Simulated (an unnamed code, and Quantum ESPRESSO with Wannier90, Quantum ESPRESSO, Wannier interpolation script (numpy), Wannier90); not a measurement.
**Nb in the unnamed code and in Quantum ESPRESSO with Wannier90**

The same cell of Nb goes through two programs. Which numbers are robust?

Calculated with the unnamed code, and Quantum ESPRESSO with Wannier90; PBE, plane waves, spinors with spin–orbit coupling; Wannier interpolation.

This is a report of a sequence of runs, with most program output left out.

The database entry behind the starting cell differs from later determinations by our own check (about 0.8 % long, hydrogen-cycled sample), so it need not match the best structure at ambient conditions.

## (1) The starting structure

It takes space group Im-3m (No. 229, cubic). The conventional cell has a = 3.328 Å, b = 3.328 Å, c = 3.328 Å, α = 90.00°, β = 90.00°, γ = 90.00°. Nearest to Nb lie 8 Nb at 2.88 Å.

The cell is taken from the Crystallography Open Database. 

## (2) SCF on spinors, the unnamed code

A spin Hall current needs spin–orbit coupling here, so the states are spinors from the start. The run fixes the density and the energy scale for the windows of the Wannier step. A path through the zone is solved too, as a test for the model.

The input, input.yaml:

```yaml
crystal:
  lattice:
    - [-1.66395, 1.66395, 1.66395]
    - [1.66395, -1.66395, 1.66395]
    - [1.66395, 1.66395, -1.66395]
  atoms:
    - { symbol: Nb, position: [0.0, 0.0, 0.0] }
kpoints:
  mp_grid: { grid: [9, 9, 9] }
  band_path:
    path:
      - [0.0, 0.0, 0.0]
      - [0.5, -0.5, 0.5]
      - [0.0, 0.0, 0.5]
      - [0.0, 0.0, 0.0]
      - [0.25, 0.25, 0.25]
      - [0.5, -0.5, 0.5]
    npoints: 15
scf:
  occupations: { method: fermi_dirac, width: 0.05 }
  n_extra_bands: 15
  max_iter: 120
hamiltonian:
  xc: pbe
  pseudopotentials: { kind: nc_fr }
magnetization:
  noncollinear: true
  spin_orbit: true
basis:
  ecutwfc: 890.0
output:
  write_bands: true
  eigenvalues: true
checkpoint:
  write: ck
```

On the command line:

```sh
dft run input.yaml --threads 2 --pin off --max-ram 6144MiB --backend cpu --events-out ev --progress --plain --runs-dir out
```

It took 9 s on 2 threads of Arm Neoverse V1, shared host; peak memory 0.34 GiB.

This step gave:

```yaml
fermi_energy: 17.53 eV
```

The run, held to time reversal, converged; its Fermi energy lies at 17.53 eV on this program's zero.

The cutoff lies under the one recommended for these potentials, to save time; total energies need not be converged at it.

## (3) Overlaps and projections

Hall sums need up to millions of k-points, far too many to solve directly. Wannier functions carry the Hamiltonian from a coarse mesh to any point. States in the frozen window are kept exactly on the mesh, and the wide outer window gives the s and p orbitals states to project on.

Trial orbitals: Nb 5s, Nb 5p and Nb 4d (18 spinor functions). The windows are counted from the Fermi energy of the run before: outer to 35.7 eV above it, frozen to 3.0 eV.

input.yaml, the sections that differ from step 2:

```yaml
kpoints:
  mp_grid: { grid: [9, 9, 9] }
checkpoint:
  read: ck
  post_process_only: true
output:
  wannier:
    kmesh: [6, 6, 6]
    projections:
      - { species: Nb, l: s, shell: 5 }
      - { species: Nb, l: p, shell: 5 }
      - { species: Nb, l: d, shell: 4 }
    seedname: w
    disentanglement: { window: [11.51, 53.19], frozen_window: [11.51, 20.53] }
# crystal, scf, hamiltonian, magnetization, basis: as in step 2
```

Elapsed: 29 s, on 2 threads; peak memory 0.95 GiB; 54 s of CPU time.

The run warns that some states missed the solver's threshold; the test on the path below shows whether that reached the model.

The run wrote the overlaps, projections and energies for the next step.

## (4) Interpolation on dense meshes

Now the model is summed over the zone. Several meshes show the convergence; the finer ones use the symmetry of the state to skip equivalent points.

A script picks the subspace from the projections, lowers the spread by a short descent, and takes spin and orbital operators from the orthonormalised projections. Pairs of states closer than 0.02 eV are damped in the spin and orbital sums (the key broadening serves the optics alone). Meshes are rounded to multiples of the Wannier mesh, and the results are averaged over the point group, which imposes its zeros and equalities. The tops of the windows are set anew from the energies on the Wannier mesh. 

The input, berry.in:

```
seed = w
model = projections
fermi_energy = 17.52580
temperature = 100
threads = 2
electrons = 5
meshes = 42 42 42  90 90 90  132 132 132
reduce_mesh = true
outer_window = 11.51 52.72
frozen_window = 11.51 20.53
subspace_iterations = 15
spread_steps = 150
start = atomic
broadening = 0.05
bands_file = bands.tsv
path = 0 0 0  0.5 -0.5 0.5  0 0 0.5  0 0 0  0.25 0.25 0.25  0.5 -0.5 0.5
check_window = 1.5
```

On the command line:

```sh
python berry.py berry.in
```

The job ended after 60 s (2 threads; peak memory 0.42 GiB; 1.9 min of CPU time).

The model follows the run's bands within 1.5 eV of the Fermi energy to 12 meV r.m.s. and 45 meV at worst, inside the 50 and 400 meV that were set as limits.

On the meshes from coarse to fine the spin Hall component z:xy at 100 K reads -75, -74 and -74 (hbar/e) S/cm. The last step changes it by under 1 %, so at the Fermi energy the sum has settled for this model.

T = 100 K, mesh [132, 132, 132]. The spin Hall conductivity, z:xy = x:yz = y:zx by shift of the Fermi energy, zero at the neutral filling:

```
shift of the Fermi energy (eV)  spin Hall conductivity, z:xy = x:yz = y:zx ((hbar/e) S/cm)
                         -1.50                                                         487
                         -1.40                                                         236
                         -1.30                                                          66
                         -1.20                                                       -51.8
                         -1.10                                                        -115
                         -1.00                                                        -202
                         -0.90                                                        -305
                         -0.80                                                        -424
                         -0.65                                                        -290
                         -0.55                                                        -485
                         -0.45                                                        -494
                         -0.35                                                        -194
                         -0.25                                                        -113
                         -0.15                                                         -78
                         -0.05                                                       -71.1
                          0.00                                                       -73.8
                          0.05                                                       -81.3
                          0.15                                                        -122
                          0.25                                                        -234
                          0.35                                                        -292
                          0.45                                                        -356
                          0.55                                                        -391
                          0.65                                                        -363
                          0.80                                                        -330
                          0.90                                                        -315
                          1.00                                                        -305
                          1.10                                                        -295
                          1.20                                                        -279
                          1.30                                                        -268
                          1.40                                                        -261
                          1.50                                                        -254
```

## (5) Self-consistent run, Quantum ESPRESSO

The second program starts from the same cell.

The input, scf.in:

```
&control
  calculation = 'scf', prefix = 'w', outdir = './tmp', pseudo_dir = './pseudo'
/
&system
  ibrav = 0, nat = 1, ntyp = 1
  ecutwfc = 70
  occupations = 'smearing', smearing = 'fd', degauss = 0.003675
  nbnd = 29
  noncolin = .true., lspinorb = .true.
/
&electrons
  conv_thr = 1e-09, mixing_beta = 0.4, mixing_mode = 'plain', electron_maxstep = 100
/
CELL_PARAMETERS angstrom
 -1.66395000 1.66395000 1.66395000
 1.66395000 -1.66395000 1.66395000
 1.66395000 1.66395000 -1.66395000
ATOMIC_SPECIES
 Nb 1.0 Nb.upf
ATOMIC_POSITIONS crystal
 Nb 0.00000000 0.00000000 0.00000000
K_POINTS automatic
 9 9 9 0 0 0
```

On the command line:

```sh
OMP_NUM_THREADS=1 mpirun -n 2 pw.x -nk 2 -in scf.in > scf.out
```

Read from the output:

| Item | Value |
| --- | --- |
| Fermi energy | 17.53 eV |

The run, held to time reversal, converged; its Fermi energy lies at 17.53 eV on this program's zero.

## (6) Non-self-consistent run

This interface needs every point of a uniform mesh, without symmetry, and many empty states for the outer window.

The input, nscf.in:

```
&control
  calculation = 'nscf', prefix = 'w', outdir = './tmp', pseudo_dir = './pseudo', verbosity = 'low'
/
&system
  ibrav = 0, nat = 1, ntyp = 1
  ecutwfc = 70
  occupations = 'smearing', smearing = 'fd', degauss = 0.003675
  nbnd = 46
  noncolin = .true., lspinorb = .true.
  nosym = .true., noinv = .true.
/
&electrons
  conv_thr = 1e-09, mixing_beta = 0.4, mixing_mode = 'plain', electron_maxstep = 100, diago_full_acc = .true.
/
CELL_PARAMETERS angstrom
 -1.66395000 1.66395000 1.66395000
 1.66395000 -1.66395000 1.66395000
 1.66395000 1.66395000 -1.66395000
ATOMIC_SPECIES
 Nb 1.0 Nb.upf
ATOMIC_POSITIONS crystal
 Nb 0.00000000 0.00000000 0.00000000
K_POINTS crystal
216
 0.0000000000 0.0000000000 0.0000000000 0.00462963
 0.0000000000 0.0000000000 0.1666666667 0.00462963
 0.0000000000 0.0000000000 0.3333333333 0.00462963
 ... (the rest of the uniform mesh)
```

On the command line:

```sh
OMP_NUM_THREADS=1 mpirun -n 2 pw.x -nk 2 -in nscf.in > nscf.out
```

## (7) Overlaps, projections and spin matrices

Overlaps between neighbouring points give spreads and the position operator; the spin matrices serve the spin current.

The input, pw2wan.in:

```
&inputpp
  outdir = './tmp', prefix = 'w', seedname = 'w'
  write_mmn = .true., write_amn = .true., write_spn = .true., spn_formatted = .true.
/
```

On the command line:

```sh
OMP_NUM_THREADS=1 mpirun -n 2 pw2wannier90.x -in pw2wan.in > pw2wannier90.out
```

## (8) Wannier90

The subspace is chosen for smoothness across the zone with the frozen states kept; with no localisation steps the functions are the projections of the trial orbitals on that subspace.

The input, w.win:

```
num_wann = 18
num_bands = 38
exclude_bands = 1-8
dis_win_max = 55.27
dis_froz_max = 20.53
dis_num_iter = 40
dis_conv_tol = 1e-7
dis_mix_ratio = 0.8
num_iter = 0
conv_tol = 1e-6
conv_window = 4
num_print_cycles = 50
guiding_centres = true
spinors = true
spn_formatted = true
write_u_matrices = true
begin projections
f=0.000000,0.000000,0.000000:s;p;d
end projections
begin unit_cell_cart
ang
 -1.66395000 1.66395000 1.66395000
 1.66395000 -1.66395000 1.66395000
 1.66395000 1.66395000 -1.66395000
end unit_cell_cart
begin atoms_frac
Nb 0.00000000 0.00000000 0.00000000
end atoms_frac
mp_grid = 6 6 6
begin kpoints
 0.0000000000 0.0000000000 0.0000000000
 0.0000000000 0.0000000000 0.1666666667
 0.0000000000 0.0000000000 0.3333333333
 ... (the rest of the uniform mesh)
end kpoints
```

On the command line:

```sh
OMP_NUM_THREADS=1 mpirun -n 2 wannier90.x w > wannier90.out
```

Wannier90's subspace iteration was stopped at its cap, which is common practice; the check of the interpolation is the first test of the model.

Read from the output:

- gauge-invariant spread: 18.29 Å²
- diagonal spread: 3.96e-4 Å²
- off-diagonal spread: 12.66 Å²
- total spread: 30.95 Å²

Interpolated by postw90 (geninterp) along a path through the zone, the model misses the run's bands near the Fermi energy by 18 meV r.m.s. (63 meV at most).

## (9) Sums over the zone

The same sums are made on Wannier90's model.

A script takes Wannier90's subspace and gauge as they are, with no iterations of its own, and reads the exact spin matrices. Pairs of states closer than 0.02 eV are damped in the spin and orbital sums (the key broadening serves the optics alone). Meshes are rounded to multiples of the Wannier mesh, and the results are averaged over the point group, which imposes its zeros and equalities. 

The input, berry.in:

```
seed = w
model = wannier90
reduce_mesh = true
fermi_energy = 17.52648
temperature = 100
threads = 2
electrons = 5
meshes = 42 42 42  90 90 90  132 132 132
outer_window = 11.46 55.27
frozen_window = 11.46 20.53
broadening = 0.05
```

On the command line:

```sh
python berry.py berry.in
```

Elapsed: 57 s, on 2 threads; peak memory 0.33 GiB.

The model follows the run's bands within 1.5 eV of the Fermi energy to 18 meV r.m.s. and 63 meV at worst, inside the 50 and 400 meV that were set as limits.

On the meshes from coarse to fine the spin Hall component z:xy at 100 K reads -72, -71 and -71 (hbar/e) S/cm. The last step changes it by under 1 %, so at the Fermi energy the sum has settled for this model.

## (10) Side by side

Potentials: norm-conserving in the unnamed code, norm-conserving in Quantum ESPRESSO (the same PseudoDojo files). Cutoffs 890 and 952.4 eV, self-consistent meshes 9×9×9 and 9×9×9, smearing 0.05 and 0.05 eV.

```
                                              quantity  unnamed  Quantum ESPRESSO
                spin Hall conductivity ((hbar/e) S/cm)      -74               -71
miss along the path near the Fermi energy, r.m.s. (eV)  0.01242            0.0175
```

The runs together, line z:xy. Table of spin Hall conductivity, z:xy by shift of the Fermi energy, zero at the neutral filling; values in (hbar/e) S/cm:

```
shift of the Fermi energy (eV)  unnamed  Quantum ESPRESSO
                         -1.50     487               549
                         -1.40     236               173
                         -1.35     144              96.5
                         -1.25    -1.4               -23
                         -1.20   -51.8             -50.9
                         -1.10    -115              -136
                         -1.00    -202              -226
                         -0.95    -269              -269
                         -0.85    -353              -341
                         -0.75    -415              -399
                         -0.70    -366              -341
                         -0.60    -299              -310
                         -0.55    -485              -515
                         -0.45    -494              -471
                         -0.35    -194              -194
                         -0.30    -146              -145
                         -0.20   -91.6             -88.5
                         -0.10   -72.9             -70.8
                         -0.05   -71.1             -68.3
                          0.00   -73.8               -71
                          0.05   -81.3             -78.2
                          0.10     -96             -92.4
                          0.20    -165              -161
                          0.30    -300              -311
                          0.35    -292              -317
                          0.45    -356              -362
                          0.55    -391              -396
                          0.60    -379              -382
                          0.70    -350              -352
                          0.75    -339              -341
                          0.85    -321              -323
                          0.95    -309              -311
                          1.00    -305              -306
                          1.10    -295              -295
                          1.20    -279              -278
                          1.25    -271              -271
                          1.35    -263              -263
                          1.40    -261              -260
                          1.50    -254              -254
```

## (11) A check by hand

The volume an atom is 18.43 Å³, and its cube root, d = 2.64 Å, serves as a length scale. One conductance quantum over that length gives (e²/h)/d = 3.874×10⁻⁵ S / 2.64×10⁻⁸ cm = 1467 S/cm. The computed -71 (ħ/e) × S/cm is -0.05 of that. For a sample with a resistivity of 50 μΩ cm (σ = 2×10⁴ S/cm, a value assumed for the example) the spin Hall angle, θ = (2e/ħ) σ_s/σ, would be 2 × -71/20000 = -0.71 %; authors who leave out the factor 2 quote half of that.

## (12) Results

```yaml
spin_hall_conductivity_dft: -74 (hbar/e) S/cm
spin_hall_conductivity_quantum_espresso: -71 (hbar/e) S/cm
```

The spin Hall conductivities, -74 and -71, differ by 4.1 % of the larger. Over the scan the two curves (z:xy) lie furthest apart at a shift of -1.40 eV (236 against 173), which is 8.3 % of the larger curve's peak. Both models are summed by one script on like meshes, so this tests the states and the Wannier functions, not the sum. The spin operators differ too: projected for the unnamed code, exact for Quantum ESPRESSO. postw90, at 0 K, on coarse meshes and at the typed Fermi energy, gives a spin Hall component z:xy of -65 on 24×24×24; sums at 0 K on such meshes scatter, so these are rough checks. Only the intrinsic part is computed; wherever there are carriers, scattering adds side-jump and skew parts of either sign.

[Logs and program files are shortened in this print: banners, set-up blocks, solver, clock and traceback lines can be left out without a mark of their own.]

[Logs are printed without paths, hosts, clocks, repeated set-up lines and the standing remarks that a program may print on its own settings, such as how far it seeks lower states.]

[Hosts, paths, dates, database ids (printed as entryN), source tags and the programs' standing remarks are cut or masked in the printed files.]

[Where a cell is said to come from a database of computed structures, the database is the Materials Project.]

[Lattice constants of own cells that a recipe calls measured were typed without a cited source.]

[This study's Quantum ESPRESSO runs used version 7.5.]
